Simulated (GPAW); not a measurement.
**How BeSe absorbs and reflects light**

Aim: the dielectric function of BeSe, and the optical constants that follow from it. The cell comes from an older database entry, whose edges can differ from later determinations, mostly by under a per cent.

Main program and level: GPAW 26.7.0; DFT, PBE, plane-wave PAW (GPAW data sets), scalar-relativistic, RPA, optical limit.

This is a report of a sequence of runs, with most program output left out.

The database entry behind the starting cell differs from later determinations by our own check (about 1.3 % short), so it need not match the best structure at ambient conditions.

## Step 1: The structure

The structure is cubic, space group F-43m (No. 216). The conventional cell has a = 5.070 Å, b = 5.070 Å, c = 5.070 Å, α = 90.00°, β = 90.00°, γ = 90.00°. Se has 4 Be at 2.20 Å nearest. Nearest to Be lie 4 Se at 2.20 Å. Farther neighbours and most contacts between anions are not listed.

## Step 2: Ground state

First the ground state: is it a metal or has it a gap?

This step: DFT, PBE, plane-wave PAW (GPAW data sets), scalar-relativistic, ground state (GPAW 26.7.0).

File gs.py:

```python
from ase import Atoms
from ase.dft.bandgap import bandgap
from gpaw import GPAW, PW, FermiDirac

atoms = Atoms(['Se', 'Be'],
              cell=[[0.000000000000, 2.535000000000, 2.535000000000],
                    [2.535000000000, 0.000000000000, 2.535000000000],
                    [2.535000000000, 2.535000000000, 0.000000000000]],
              scaled_positions=[[0.750000000000, 0.750000000000, 0.750000000000],
                                [0.000000000000, 0.000000000000, 0.000000000000]],
              pbc=[True, True, True])
atoms.calc = GPAW(mode=PW(500), xc='PBE', kpts={'size': (8, 8, 8), 'gamma': True},
                  occupations=FermiDirac(0.05), maxiter=150, txt='gs.txt')
print('energy (eV)', atoms.get_potential_energy())
print('Fermi level (eV)', atoms.calc.get_fermi_level())
print('valence electrons', atoms.calc.get_number_of_electrons())
print('gap (eV)', bandgap(atoms.calc, output=None)[0])
print('direct gap (eV)', bandgap(atoms.calc, direct=True, output=None)[0])
atoms.calc.write('gs.gpw')
```

The run is started by

```bash
> OMP_NUM_THREADS=1 python gs.py
```

The job ended after 3.4 s (1 thread of Arm Neoverse V2, shared host; peak memory 0.13 GiB).

Read-outs, printed or worked out from the files:

| Property | Result |
| --- | --- |
| energy | -8.745 eV |
| Fermi energy | 6.703 eV |
| gap on the k-mesh | 2.527 eV |
| direct gap on the mesh | 4.700 eV |
| electrons | 8 |

There is a gap, 2.53 eV on this mesh (points off the mesh can give less), so no carriers' term is needed.

## Step 3: Bands for the response

At the fixed density, many empty bands are solved on the mesh of the response, since the spectrum sums over them.

This step: DFT, PBE, plane-wave PAW (GPAW data sets), scalar-relativistic, bands at fixed density (GPAW 26.7.0).

File nscf.py:

```python
from ase.dft.bandgap import bandgap
from gpaw import GPAW, FermiDirac

calc = GPAW('gs.gpw').fixed_density(kpts={'size': (12, 12, 12), 'gamma': True}, nbands=28, convergence={'bands': 22},
                                    occupations=FermiDirac(0.001), txt='nscf.txt')
print('gap (eV)', bandgap(calc, output=None)[0])
print('direct gap (eV)', bandgap(calc, direct=True, output=None)[0])
print('top band over the Fermi level (eV)', min(calc.get_eigenvalues(kpt=k)[21] for k in range(len(calc.get_ibz_k_points()))) - calc.get_fermi_level())
calc.write('full.gpw', mode='all')
```

The run is started by

```bash
> OMP_NUM_THREADS=1 python nscf.py
```

Run time: 19 s. Hardware: 1 thread; peak memory 0.17 GiB.

## Step 4: Dielectric function, RPA

Local fields let the induced charge screen the field inside the cell, which as a rule lowers ε, most along directions where the density is uneven.

This step: DFT, PBE, plane-wave PAW (GPAW data sets), scalar-relativistic, RPA, optical limit (GPAW 26.7.0).

File df.py:

```python
from gpaw.response.df import DielectricFunction

df = DielectricFunction('full.gpw', frequencies={'type': 'nonlinear', 'domega0': 0.03, 'omega2': 8},
                        ecut=50,
                        eta=0.15,
                        nbands=22,
                        txt='df.txt')
for direction in ['x', 'z']:
    df.get_dielectric_function(xc='RPA', direction=direction, filename=f'df_{direction}.csv')
```

The run is started by

```bash
> OMP_NUM_THREADS=1 python df.py
```

Wall time 3.2 s (1 thread); peak memory 0.18 GiB.

This step gave:

| Item | Value |
| --- | --- |
| electronic dielectric constant ε∞, mean over x, y and z (by symmetry where fewer were run) | 5.664 |
| main peak of Im epsilon, first axis | 6.296 eV |

Values under the direct gap are tails of Lorentzian lines. The Im ε, E ∥ x or z by photon energy; read off at these points:

```
photon energy (eV)  Im ε, E ∥ x or z
              0.00                 0
              0.50            0.0150
              1.00            0.0311
              1.50            0.0498
              2.00            0.0731
              2.50             0.105
              3.00             0.151
              3.50             0.227
              4.00             0.378
              4.50             0.860
              5.00              3.58
              5.50              7.89
              6.00              13.8
              6.28              16.6
              6.50              13.4
              7.00              12.9
              7.50              8.22
              8.00              6.44
              8.50              5.09
              9.00              5.29
              9.50              4.53
             10.00              2.33
             10.50              1.66
             11.00              2.59
             11.50              2.20
             12.00              1.69
             12.50              1.30
             13.00              1.51
             13.50              1.17
```

The Re ε, E ∥ x or z by photon energy:

```
photon energy (eV)  Re ε, E ∥ x or z
               0.0              5.66
               0.5              5.69
               1.0              5.76
               1.5              5.90
               2.0              6.10
               2.5              6.39
               3.0              6.81
               3.5              7.42
               4.0              8.39
               4.5              10.2
               5.0              12.4
               5.5              12.6
               6.0              10.9
               6.5              1.25
               7.0             0.651
               7.5             -2.91
               8.0             -3.50
               8.5             -1.89
               9.0             -1.92
               9.5             -3.23
              10.0             -2.81
              10.5             -1.52
              11.0             -1.08
              11.5             -1.13
              12.0             -1.58
              12.5            -0.923
              13.0            -0.912
              13.5            -0.953
```

Table of refractive index n and extinction k by photon energy:

```
photon energy (eV)      n        k
               0.0   2.38        0
               0.5   2.39  0.00314
               1.0   2.40  0.00647
               1.5   2.43   0.0102
               2.0   2.47   0.0148
               2.5   2.53   0.0207
               3.0   2.61   0.0289
               3.5   2.73   0.0416
               4.0   2.90   0.0653
               4.5   3.19    0.135
               5.0   3.55    0.503
               5.5   3.71     1.06
               6.0   3.77     1.82
               6.5   2.71     2.47
               7.0   2.61     2.48
               7.5   1.70     2.41
               8.0   1.38     2.33
               8.5   1.33     1.91
               9.0   1.36     1.94
               9.5   1.08     2.10
              10.0  0.648     1.80
              10.5  0.606     1.37
              11.0  0.929     1.39
              11.5  0.818     1.34
              12.0  0.605     1.39
              12.5  0.580     1.12
              13.0  0.652     1.16
              13.5  0.529     1.11
```

Table of reflectivity at normal incidence, E ∥ x or z by photon energy; read off at these points:

```
photon energy (eV)  reflectivity at normal incidence, E ∥ x or z (%)
             0.000                                              16.7
             0.250                                              16.7
             0.500                                              16.7
             0.750                                              16.8
             1.000                                              17.0
             1.250                                              17.1
             1.500                                              17.4
             1.750                                              17.6
             2.000                                              17.9
             2.250                                              18.3
             2.500                                              18.8
             2.750                                              19.3
             3.000                                              19.9
             3.250                                              20.6
             3.500                                              21.5
             3.750                                              22.5
             4.000                                              23.7
             4.250                                              25.3
             4.500                                              27.4
             4.750                                              30.1
             5.000                                              32.3
             5.250                                              35.0
             5.500                                              36.4
             5.750                                              38.3
             6.000                                              42.2
             6.250                                              45.8
             6.387                                              47.3
             6.500                                              45.4
             6.750                                              42.0
             7.000                                              45.5
             7.250                                              50.8
             7.323                                              51.7
             7.500                                              48.1
             7.750                                              47.9
             8.000                                              50.1
             8.250                                              43.9
             8.500                                              41.4
             8.750                                              38.8
             9.000                                              41.8
             9.250                                              45.1
             9.500                                              50.5
             9.750                                              56.6
             9.888                                              57.7
            10.000                                              56.4
            10.250                                              53.4
            10.500                                              45.8
            10.750                                              32.9
            11.000                                              34.4
            11.250                                              39.9
            11.500                                              35.9
            11.750                                              41.1
            12.000                                              46.5
            12.250                                              46.4
            12.500                                              38.2
            12.750                                              35.5
            13.000                                              35.9
            13.250                                              39.4
            13.500                                              40.7
            13.750                                              40.7
```

Values under the direct gap are tails of Lorentzian lines. The Im ε, E ∥ x or z by photon energy; read off at these points:

```
photon energy (eV)  without local fields  with local fields
              0.00                     0                  0
              0.50                0.0184             0.0150
              1.00                0.0383             0.0311
              1.50                0.0614             0.0498
              2.00                0.0904             0.0731
              2.50                 0.130              0.105
              3.00                 0.188              0.151
              3.50                 0.284              0.227
              4.00                 0.476              0.378
              4.50                  1.07              0.860
              5.00                  4.54               3.58
              5.50                  10.5               7.89
              6.00                  18.6               13.8
              6.23                  20.8               16.3
              6.28                  20.7               16.6
              6.50                  15.9               13.4
              7.00                  15.9               12.9
              7.50                  9.18               8.22
              8.00                  6.71               6.44
              8.50                  5.79               5.09
              9.00                  5.44               5.29
              9.50                  3.95               4.53
             10.00                  2.05               2.33
             10.50                  1.75               1.66
             11.00                  2.62               2.59
             11.50                  2.17               2.20
             12.00                  1.42               1.69
             12.50                  1.29               1.30
             13.00                  1.37               1.51
             13.50                 1.000               1.17
```

Optical constants at common wavelengths, from n + ik = √ε:

```
wavelength (nm)     n      k  R (%)     1/α
           1550  2.39  0.005   16.9   24 µm
            800  2.43  0.011   17.4  6.0 µm
            633  2.47  0.014   17.9  3.5 µm
            532  2.51  0.018   18.5  2.3 µm
            450  2.57  0.024   19.3  1.5 µm
            308  2.91  0.067   23.9  366 nm
            248  3.55  0.503   32.3   39 nm
```

Below the direct gap, k and the depth come from the tails of the Lorentzian lines, not from transitions.

Rows near the edge hang on the gap, which this functional as a rule makes too small, and phonon-assisted absorption is left out.

## Step 5: Results

```json
{
  "electronic dielectric constant ε∞, mean over x, y and z (by symmetry where fewer were run) (RPA)": "5.66",
  "main peak of Im epsilon, first axis": "6.30 eV"
}
```

**Reading.** At this level (PBE, RPA) BeSe has ε∞ = 5.66 and n = 2.39 at 1550 nm, and Im ε peaks at 6.3 eV. On the mesh the gap is 2.53 eV and the least direct gap 4.70 eV, so on this mesh the band edges lie at different points. Local fields change the static value along x from 6.44 to 5.66 (-12 %). Distinct maxima of Im ε, read by a parabola through the highest points, lie at 6.30 eV (17), 7.06 eV (13) and 11.02 eV (2.6). Excitons and phonon-assisted transitions are missing; PBE gaps are as a rule too small, which pulls the onset down and ε∞ up. The sum runs over mesh points, so small or evenly spaced maxima can still be ripples of the mesh.

[Machine, clock and banner lines and Python warnings are left out of the logs.]

[Logs are printed without paths, hosts, clocks, repeated set-up lines and the standing remarks that a program may print on its own settings, such as how far it seeks lower states.]

[Hosts, paths, dates, database ids (printed as entryN), source tags and the programs' standing remarks are cut or masked in the printed files.]
